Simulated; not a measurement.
# MgTe (F-43m): phonons and vibrational spectra

Task: relax MgTe (F-43m), then find its harmonic phonons.

Method: DFT PBE+D3(BJ), scalar-relativistic, plane waves, PAW; PAW set soft_1.

## (1) Set-up

Symmetry: F-43m, No. 216, cubic system. The conventional cell has a = 6.464 Å, b = 6.464 Å, c = 6.464 Å, α = 90.00°, β = 90.00°, γ = 90.00°. Nearest to Mg lie 4 Te at 2.80 Å. Nearest to Te lie 4 Mg at 2.80 Å. Farther neighbours and most contacts between anions are not listed.

## (2) Relaxation

The cell and atoms are relaxed, since residual forces and stress would shift the frequencies.

Contents of input.yaml:

```yaml
crystal:
  lattice:
    - [0.0, 3.2319988239, 3.2319988239]
    - [3.2319988239, 0.0, 3.2319988239]
    - [3.2319988239, 3.2319988239, 0.0]
  atoms:
    - { symbol: Mg, position: [0.0, 0.0, 0.0] }
    - { symbol: Te, position: [0.75, 0.75, 0.75] }
kpoints:
  mp_grid: { grid: [8, 8, 8] }
hamiltonian:
  xc: pbe
  dispersion: d3bj
  pseudopotentials: { kind: paw, paw: { folder: soft_1 } }
scf:
  occupations: { method: gaussian, width: 0.02 }
output:
  forces: true
  stress: true
  eigenvalues: true
  write_density: true
  write_potential: true
  elf: true
  volumetric_format: npy
relax:
  adjacent_minimum: "off"
  f_tol: 0.005
  max_steps: 80
  cell: { stress_tol: 0.05 }
```

Command:

```
dft run input.yaml --threads 4 --pin off --max-ram 10240MiB --backend cpu --events-out ev --progress --plain --runs-dir out
```

Numbers of over 12 decimals in the logs are rounded to 6 here.

What it wrote:

```text
Engine: dft, aarch64-unknown-linux-gnu
Pseudopotentials: kind: paw
Pseudopotential: Mg, paw, valence charge 10, recommended cutoff 420 eV (normal), soft_1/Mg.paw
Pseudopotential: Te, paw, valence charge 16, recommended cutoff 420 eV (normal), soft_1/Te.paw
Functional definition: PBE
  parameter kappa = 0.804
  parameter beta = 0.066725
  exchange = pbe_x(kappa = kappa, mu = beta*pi^2/3)
  correlation = pbe_c(beta = beta)
Crystal: 2 atoms, lattice volume = 67.522 Å³
Basis set: ecut = 420 eV, 1363 PW (Γ), exchange–correlation on 64×64×64 points (8 copies of the dense FFT grid, shifted against one another)
Bands: 17, of which v1, the nominal top of the filled ones, is band 13 counted from 1 (12 counted from 0)
Symmetry: 24 space group operations
Space group: F-43m (ITA 216), of the structure as read, at distance tolerance 4.1e-5 Å
k-points: 29 of 512 (time reversal used)
Non-local potential: Mg, projectors of the file, l = 0: 3, l = 1: 2, l = 2: 1
Non-local potential: Te, projectors of the file, l = 0: 2, l = 1: 2, l = 2: 2, l = 3: 1
PAW form: soft (Blöchl's): semilocal exchange-correlation on the pseudo side does not see the compensation charge
PAW one-centre angular grid: Mg, 110 points (default); XC on 64 Gauss nodes
PAW one-centre angular grid: Te, 590 points (default); XC on 64 Gauss nodes
Initial density: superposition of atomic densities (chi_scale 0.1, normalization cell, long waves kept (reshape's long-wave potential 0.00 eV rms))
Initial wavefunctions: pseudopotential atomic-orbital guess
Functional: x = pbe(κ = 0.804, μ = 0.219515), c = pbe(β = 0.066725)
SCF iter   1: F=—  HF=-8906.204691 eV  |F-HF|=—  |Δ(HF+E_count)|=         —  Δρ=2.73e-2  dr2=3.57e-1  ethr=3.10e-3  ⟨swp⟩=7.0  Hψ=3087  notcnv=0
preconditioner: auto → none  [insulator: Δε(μ)=2.178 eV  Ē_g=9.084 eV  σ=0.020 eV  W_gap=1.00  n_scr=14 (ndim 8)  ℏωp=12.8 eV  f_vac=0.035  D(μ)=0.00/eV (n_scr^D=0)  ε∞_Penn≈3.0]
SCF iter   2: F=—  HF=-8906.170688 eV  |F-HF|=—  |Δ(HF+E_count)|=   3.40e-2  Δρ=1.12e-2  dr2=6.51e-2  ethr=1.37e-3  ⟨swp⟩=2.3  Hψ=1211  notcnv=0
SCF iter   3: F=—  HF=-8906.194578 eV  |F-HF|=—  |Δ(HF+E_count)|=   2.39e-2  Δρ=2.43e-3  dr2=3.22e-3  ethr=2.50e-4  ⟨swp⟩=2.9  Hψ=767  notcnv=0
SCF iter   4: F=—  HF=-8906.195494 eV  |F-HF|=—  |Δ(HF+E_count)|=   9.15e-4  Δρ=6.45e-4  dr2=2.20e-4  ethr=1.24e-5  ⟨swp⟩=2.4  Hψ=891  notcnv=0
SCF iter   5: F=—  HF=-8906.195575 eV  |F-HF|=—  |Δ(HF+E_count)|=   8.10e-5  Δρ=1.08e-4  dr2=5.02e-6  ethr=8.46e-7  ⟨swp⟩=2.2  Hψ=796  notcnv=0
SCF iter   6: F=—  HF=-8906.195576 eV  |F-HF|=—  |Δ(HF+E_count)|=   1.31e-6  Δρ=1.57e-5  dr2=1.05e-7  ethr=1.93e-8  ⟨swp⟩=2.3  Hψ=732  notcnv=0
SCF iter   7: F=-8906.195576 eV  HF=-8906.195576 eV  |F-HF|=9.13e-9  |Δ(HF+E_count)|=   1.05e-7  Δρ=3.01e-6  dr2=4.30e-9  ethr=3.85e-10  ⟨swp⟩=11.0  Hψ=3842  notcnv=0
SCF 1 converged in 7 iterations: F = -8906.195576 eV  dr2 = 4.30e-9
  greatest PAW one-centre occupation: 1.000 electrons in one spin orbital (limit 2), on the Mg atom at site 0 (counted from 0), in its partial waves of l = 0
relax step   1: F+E_penalty+E_count = -8906.19557607 eV  Δ(F+E_penalty+E_count) = +0.000e0 eV  max|allowed force component| = 1.156e-16 eV/Å  Δτ_max = 0.0000 Å  P = -0.878 GPa  Ω = 67.522 Å³  (7 SCF iters, dr2 threshold 1.00e-7 eV, accepted)
Crystal: 2 atoms, lattice volume = 65.444 Å³
Basis set: ecut = 420 eV, 1243 PW (Γ), exchange–correlation on 64×64×64 points (8 copies of the dense FFT grid, shifted against one another)
Initial density: handed on by an earlier stage of this run
Initial wavefunctions: those handed on with the density
iter 1 solved again at ethr=2.91e-6 eV; its pass at ethr=3.10e-3 eV (dr2=7.55e-4 eV) is discarded
SCF iter   1: F=—  HF=-8906.200220 eV  |F-HF|=—  |Δ(HF+E_count)|=         —  Δρ=8.19e-4  dr2=7.75e-4  ethr=2.91e-6  ⟨swp⟩=2.3  Hψ=3840  notcnv=0
preconditioner: auto → none  [insulator: Δε(μ)=2.544 eV  Ē_g=9.270 eV  σ=0.020 eV  W_gap=1.00  n_scr=14 (ndim 8)  ℏωp=13.0 eV  f_vac=0.093  D(μ)=0.00/eV (n_scr^D=0)  ε∞_Penn≈3.0]
SCF iter   2: F=—  HF=-8906.199987 eV  |F-HF|=—  |Δ(HF+E_count)|=   2.33e-4  Δρ=3.57e-4  dr2=1.10e-4  ethr=2.91e-6  ⟨swp⟩=2.3  Hψ=880  notcnv=0
SCF iter   3: F=—  HF=-8906.199992 eV  |F-HF|=—  |Δ(HF+E_count)|=   4.53e-6  Δρ=8.64e-5  dr2=3.66e-6  ethr=4.24e-7  ⟨swp⟩=2.0  Hψ=617  notcnv=0
SCF iter   4: F=—  HF=-8906.199995 eV  |F-HF|=—  |Δ(HF+E_count)|=   3.15e-6  Δρ=2.59e-5  dr2=5.21e-7  ethr=1.41e-8  ⟨swp⟩=2.1  Hψ=757  notcnv=0
SCF iter   5: F=-8906.199995 eV  HF=-8906.199995 eV  |F-HF|=1.19e-8  |Δ(HF+E_count)|=   2.26e-7  Δρ=4.41e-6  dr2=1.07e-8  ethr=7.69e-10  ⟨swp⟩=12.0  Hψ=3989  notcnv=0
SCF 2 converged in 5 iterations: F = -8906.199995 eV  dr2 = 1.07e-8
relax step   2: F+E_penalty+E_count = -8906.19999513 eV  Δ(F+E_penalty+E_count) = -4.419e-3 eV  max|allowed force component| = 7.055e-17 eV/Å  Δτ_max = 0.0000 Å  P = +0.252 GPa  Ω = 65.444 Å³  energy of the carried Pulay correction = +1.573e-4 eV  (5 SCF iters, dr2 threshold 2.00e-7 eV, accepted)
Crystal: 2 atoms, lattice volume = 65.896 Å³
iter 1 solved again at ethr=2.45e-7 eV; its pass at ethr=3.10e-3 eV (dr2=6.37e-5 eV) is discarded
SCF iter   1: F=—  HF=-8906.200314 eV  |F-HF|=—  |Δ(HF+E_count)|=         —  Δρ=1.80e-4  dr2=3.84e-5  ethr=2.45e-7  ⟨swp⟩=3.2  Hψ=3677  notcnv=0
preconditioner: auto → none  [insulator: Δε(μ)=2.532 eV  Ē_g=9.250 eV  σ=0.020 eV  W_gap=1.00  n_scr=14 (ndim 8)  ℏωp=12.9 eV  f_vac=0.104  D(μ)=0.00/eV (n_scr^D=0)  ε∞_Penn≈3.0]
SCF iter   2: F=—  HF=-8906.200299 eV  |F-HF|=—  |Δ(HF+E_count)|=   1.45e-5  Δρ=7.86e-5  dr2=5.48e-6  ethr=1.48e-7  ⟨swp⟩=2.3  Hψ=803  notcnv=0
SCF iter   3: F=—  HF=-8906.200300 eV  |F-HF|=—  |Δ(HF+E_count)|=   2.85e-7  Δρ=1.86e-5  dr2=1.80e-7  ethr=2.11e-8  ⟨swp⟩=2.0  Hψ=609  notcnv=0
SCF iter   4: F=-8906.200300 eV  HF=-8906.200300 eV  |F-HF|=5.94e-9  |Δ(HF+E_count)|=   1.35e-7  Δρ=5.91e-6  dr2=2.73e-8  ethr=6.11e-10  ⟨swp⟩=10.9  Hψ=3756  notcnv=0
SCF 3 converged in 4 iterations: F = -8906.200300 eV  dr2 = 2.73e-8
relax step   3: F+E_penalty+E_count = -8906.20029974 eV  Δ(F+E_penalty+E_count) = -3.046e-4 eV  max|allowed force component| = 6.765e-17 eV/Å  Δτ_max = 0.0000 Å  P = -0.010 GPa  Ω = 65.896 Å³  energy of the carried Pulay correction = +1.226e-4 eV  (4 SCF iters, dr2 threshold 1.59e-7 eV, accepted)
Initial wavefunctions: pseudopotential atomic-orbital guess (no wavefunctions were taken with the density)
iter 1 solved again at ethr=3.82e-7 eV; its pass at ethr=3.10e-3 eV (dr2=9.92e-5 eV) is discarded
SCF iter   1: F=—  HF=-8906.200171 eV  |F-HF|=—  |Δ(HF+E_count)|=         —  Δρ=1.26e-5  dr2=3.54e-8  ethr=3.82e-7  ⟨swp⟩=3.1  Hψ=4375  notcnv=0
eigensolver tolerance schedule: the retry pair's looser diagonalisation over-reported the residual by 2799.80 of it (diagonalisation noise at 0.53 of the residual, at the tolerance the schedule requests for it); recorded, not acted on — ethr = c·dr2/N_el stays at c = 1.0e-1
preconditioner: auto → none  [insulator: Δε(μ)=2.528 eV  Ē_g=9.248 eV  σ=0.020 eV  W_gap=1.00  n_scr=14 (ndim 8)  ℏωp=12.9 eV  f_vac=0.102  D(μ)=0.00/eV (n_scr^D=0)  ε∞_Penn≈3.0]
SCF iter   2: F=—  HF=-8906.200168 eV  |F-HF|=—  |Δ(HF+E_count)|=   2.68e-6  Δρ=6.31e-6  dr2=7.57e-9  ethr=1.36e-10  ⟨swp⟩=3.5  Hψ=1176  notcnv=0
SCF iter   3: F=—  HF=-8906.200168 eV  |F-HF|=—  |Δ(HF+E_count)|=   2.81e-8  Δρ=1.02e-6  dr2=4.42e-10  ethr=2.91e-11  ⟨swp⟩=2.0  Hψ=841  notcnv=0
SCF iter   4: F=—  HF=-8906.200168 eV  |F-HF|=—  |Δ(HF+E_count)|=  4.55e-11  Δρ=3.93e-7  dr2=4.42e-11  ethr=1.70e-12  ⟨swp⟩=2.0  Hψ=865  notcnv=0
SCF iter   5: F=-8906.200168 eV  HF=-8906.200168 eV  |F-HF|=3.64e-12  |Δ(HF+E_count)|=  1.62e-10  Δρ=3.51e-8  dr2=5.81e-13  ethr=1.00e-12  ⟨swp⟩=7.0  Hψ=2595  notcnv=0
SCF 4 converged in 5 iterations: F = -8906.200168 eV  dr2 = 5.81e-13
relax step   4: F+E_penalty+E_count = -8906.20016841 eV  Δ(F+E_penalty+E_count) = +1.313e-4 eV  max|allowed force component| = 7.055e-17 eV/Å  Δτ_max = 0.0000 Å  P = -0.009 GPa  Ω = 65.896 Å³  stress off target by 9.47e-3 GPa  SCF on the basis re-selected at this cell (its energy is not comparable with the rows above)  (5 SCF iters)
basis re-selected at this cell: Δ(F+E_penalty+E_count) = +1.313e-4 eV, ΔP = +0.001 GPa vs the last step (what re-selecting the basis moved, of the pressure what is left beyond the Pulay correction that the steps carried, after the strain that the cell walked since its last selection, with what the two solves' SCF thresholds leave and, on support functions, any second-order correction that the steps lacked; it is no m [...]
SCF converged after 5 iterations
Free energy (F): -8906.200168 eV
Harris-Foulkes:  -8906.200168 eV  (|F-HF|=3.64e-12)
Internal energy: -8906.200168 eV  (E = F + TS)
E sigma→0 (E₀):  -8906.200168 eV
Fermi energy:    5.774090 eV
--- Per-component energies (eV) ---
  E_band       = -662.709884
  E_kinetic    = 242.938358
  E_local      = -3745.533355  (includes V_loc(G=0)·N_el)
  E_nonlocal   = 263.196970
  E_hartree    = 1579.394869
  E_xc         = -148.404398
  E_vxc        = -135.483897  (∫ρ·V_xc dr)
  E_paw        = -4976.190147  (= ΣΔE_a)
  E_vpaw       = -446.617629  (= ΣTr[D̂ρ^β])
  E_aug_tail   = -0.000068  (compensation charges beyond the density's cutoff)
  E_ewald      = -2121.005276
  E_disp       = -0.597120  (pairwise vdW)
  E_smearing   = -0.000000  (= −TS)
  E_closure    = 0.000000  (closes the sum)
  Σ components = -8906.200168   (vs F -8906.200168, Δ=0.00e0)
--- Forces (eV/Å), atoms counted from 1 ---
  atom   1  Mg     0.00000000     0.00000000     0.00000000
  atom   2  Te    -0.00000000    -0.00000000    -0.00000000
  max |Σ_I F_I| component: 9.02e-17 eV/Å
--- Stress (GPa, compression-positive) ---
       -0.009467      -0.000000      -0.000000
        0.000000      -0.009467       0.000000
       -0.000000       0.000000      -0.009467
  P = ⅓ Tr σ = -0.0095 GPa (-0.095 kbar)
--- Band table (eV; the first three rows and the last of 29) ---
  k-point 0: bands = [... 9 lower, -5.7572, 4.5098, 4.5098, 4.5098, 7.0382, 10.0180, 10.0180, 10.0180]
  k-point 1: bands = [... 9 lower, -5.6788, 3.7203, 4.4371, 4.4371, 7.6857, 9.9683, 10.1907, 10.1907]
  k-point 2: bands = [... 9 lower, -5.4742, 2.4953, 4.2776, 4.2776, 8.0450, 10.3499, 10.3499, 10.7023]
  k-point 28: bands = [... 9 lower, -4.9167, 1.7709, 2.5767, 3.0195, 9.0945, 10.2557, 10.7667, 10.9406]
--- Relaxed structure (3 steps of the walk, 3 accepted, 1 SCFs on fresh bases) ---
  F+E_penalty+E_count = -8906.20016841 eV   max|allowed force component| = 7.055e-17 eV/Å   (the final SCF, on the basis selected at the relaxed cell)
  cell:  # Å, volume = 65.8960 Å³
    - [0, 3.205849, 3.205849]
    - [3.205849, 0, 3.205849]
    - [3.205849, 3.205849, 0]
  atoms:
    - { symbol: Mg, position: [0, 0, 0] }
    - { symbol: Te, position: [0.750000, 0.750000, 0.750000] }
```

It took 3.5 s on 4 threads of Arm Neoverse V2, shared host; peak memory 0.51 GiB; 12 s of CPU time.

Relaxation path:

```csv
step,energy less that of the first step (eV),largest force component (eV/Å),pressure (GPa),volume (Å³)
1,0.0000,0.0000,-0.88,67.52
2,-0.0044,0.0000,0.25,65.44
3,-0.0047,0.0000,-0.01,65.90
4*,-0.0046,0.0000,-0.01,65.90
```

Relaxation steps marked * repeat the geometry before them on a plane-wave basis chosen anew for their cell, so energy and pressure can jump there.

Forces are held to the 24 operations that the run works with; a distortion that breaks them can't arise in this run.

| conventional cell, symmetrised | before | after | change |
| --- | --- | --- | --- |
| a (Å) | 6.464 | 6.412 | -0.8 % |
| b (Å) | 6.464 | 6.412 | -0.8 % |
| c (Å) | 6.464 | 6.412 | -0.8 % |
| volume (Å³/atom) | 33.76 | 32.95 | -2.4 % |

The relaxed structure:

```cif
data_structure
_symmetry_space_group_name_H-M 'P 1'
_symmetry_Int_Tables_number 1
_cell_length_a 4.5338
_cell_length_b 4.5338
_cell_length_c 4.5338
_cell_angle_alpha 60.000
_cell_angle_beta 60.000
_cell_angle_gamma 60.000
_cell_volume 65.90
loop_
_atom_site_label
_atom_site_type_symbol
_atom_site_fract_x
_atom_site_fract_y
_atom_site_fract_z
_atom_site_occupancy
Mg1 Mg 0.00000 0.00000 0.00000 1
Te2 Te 0.75000 0.75000 0.75000 1
```

This step gave:

- pressure: -0.009467 GPa
- gap on the k-mesh: 2.528 eV
- volume per atom: 32.95 Å³
- direct gap on mesh: 2.528 eV

Electrostatic potential energy in the ac plane of a cell with a along [110], b along [-110] and c along [001] of the cube at fractional y = 0.000, with atoms of Mg and Te within 0.2 Å of it. With pseudopotentials it is smooth inside the atoms' cores, unlike the true potential.

Ten even steps from '0' (-47 eV) to '9' (10 eV), each cell a mean:
```
0178999998610048999999840
3689999999863478999999874
8899999999988889999999988
9999999999999999999999999
9999999999999999999999999
9999999999999999999999999
9999999999999999999999999
9999999999999999999999999
9999999999999999999999999
9999987899999999987789999
9998644469999999854458999
9997468547999998547746899
9997389837999998459955899
8997468647998998548746899
6788644468876788754458887
1378887888730168887788861
0068999998600038999999830
```
Columns run along a (9.1 Å; values clipped at the 3rd and 97th percentile), rows up along c (6.4 Å), edges of the conventional cell, whose origin can differ from the input's. Atoms in or near the plane, at fractional coordinates: Mg at (0.50, 0.00), Mg at (0.00, 0.00), Te at (0.75, 0.25), Te at (0.25, 0.25).

ELF in the ac plane of a cell with a along [110], b along [-110] and c along [001] of the cube at fractional y = 0.000, with atoms of Mg and Te within 0.2 Å of it. It is the smooth field of the valence electrons, not physical close to the nuclei.

Ten even steps from '0' (0.01) to '9' (0.79), each cell a mean:
```
3301455541033320345543023
2100111110012200111111002
0000000000000000000000000
1110000000111110000000011
1100000000011100000000001
0000000000000000000000000
0000011100000000001100000
0000245420000000134431000
0013678763100002578875200
0036887886300025787787520
0267654567620147764467740
1477521257731268631136861
1587400047851378620026873
1598510258951279731137972
1179754579611149964469931
3228987898223315997799513
2314888884132322788887123
```
Columns run along a (9.1 Å), rows up along c (6.4 Å), edges of the conventional cell, whose origin can differ from the input's. Atoms in or near the plane, at fractional coordinates: Mg at (0.50, 0.00), Mg at (0.00, 0.00), Te at (0.75, 0.25), Te at (0.25, 0.25).

Valence density in the ac plane of a cell with a along [110], b along [-110] and c along [001] of the cube at fractional y = 0.000, with atoms of Mg and Te within 0.2 Å of it. It is the smooth field of the valence electrons, not physical close to the nuclei.

Ten steps, logarithmic in the rise over the least value, from '0' (0 e/Å³) to '9' (23 e/Å³), each cell a mean:
```
9610000000169830000000038
4200000000024300000000003
0000000000000000000000000
0000000000000000000000000
0000000000000000000000000
0000000000000000000000000
0000000000000000000000000
0000000000000000000000000
0000001000000000001100000
0000122210000000112211000
0001234321000001134431100
0012468642100001257752100
0012589842100001369963100
0012478642100011357753110
1112244421111111234432111
7411122211147621122221126
9710111110179941011110149
```
Columns run along a (9.1 Å), rows up along c (6.4 Å), edges of the conventional cell, whose origin can differ from the input's. Atoms in or near the plane, at fractional coordinates: Mg at (0.50, 0.00), Mg at (0.00, 0.00), Te at (0.75, 0.25), Te at (0.25, 0.25).

In this step the volume went from 33.76 to 32.95 Å³/atom.

## (3) Tight relaxation

Phonons need a cell at rest on their own settings, so the relaxation is repeated with tight tolerances on forces and stress on the k mesh and occupations of the first response run.

input.yaml, the sections that differ from step 2:

```yaml
crystal:
  lattice:
    - [0.0, 3.205848727, 3.205848727]
    - [3.205848727, 0.0, 3.205848727]
    - [3.205848727, 3.205848727, 0.0]
  atoms:
    - { symbol: Mg, position: [0.0, 0.0, 0.0] }
    - { symbol: Te, position: [0.75, 0.75, 0.75] }
scf:
  occupations: { method: fixed }
output:
  forces: true
  stress: true
  eigenvalues: true
relax:
  adjacent_minimum: "off"
  f_tol: 0.001
  max_steps: 60
  cell: { stress_tol: 0.01 }
# kpoints, hamiltonian: as in step 2
```

What it wrote:

```text
[...]
Crystal: 2 atoms, lattice volume = 65.896 Å³
Basis set: ecut = 420 eV, 1243 PW (Γ), exchange–correlation on 64×64×64 points (8 copies of the dense FFT grid, shifted against one another)
Bands: 17, of which v1, the nominal top of the filled ones, is band 13 counted from 1 (12 counted from 0)
Symmetry: 24 space group operations
[...]
k-points: 29 of 512 (time reversal used)
[...]
k-point 28: bands = [... 9 lower, -4.9167, 1.7709, 2.5767, 3.0195, 9.0945, 10.2557, 10.7667, 10.9406]
--- Relaxed structure (1 steps of the walk, 1 accepted, 1 SCFs on fresh bases) ---
[...]
cell:  # Å, volume = 65.8960 Å³
    - [0.0, 3.205848727, 3.205848727]
    - [3.205848727, 0.0, 3.205848727]
    - [3.205848727, 3.205848727, 0.0]
  atoms:
    - { symbol: Mg, position: [0.0, 0.0, 0.0] }
    - { symbol: Te, position: [0.75, 0.75, 0.75] }
[key lines of the parts left out:]
SCF converged after 7 iterations
Free energy (F): -8906.200168 eV
Fermi energy:    4.509814 eV
P = ⅓ Tr σ = -0.0095 GPa (-0.095 kbar)
```

Elapsed: 1.9 s, on 4 threads; peak memory 0.51 GiB.

Little changed from the start: no atom moved by 0.005 Å and no cell edge by 0.1 %.

This step gave:

```
pressure : -0.009466 GPa
```

The forces vanish by symmetry and the pressure is -0.009 GPa, within the tolerances set. The cell now holds 32.95 Å³/atom.

(Part 1 of 3 ends here.)

[Logs are printed without paths, hosts, clocks, repeated set-up lines and the standing remarks that a program may print on its own settings, such as how far it seeks lower states.]

[Hosts, paths, dates, database ids (printed as entryN), source tags and the programs' standing remarks are cut or masked in the printed files.]
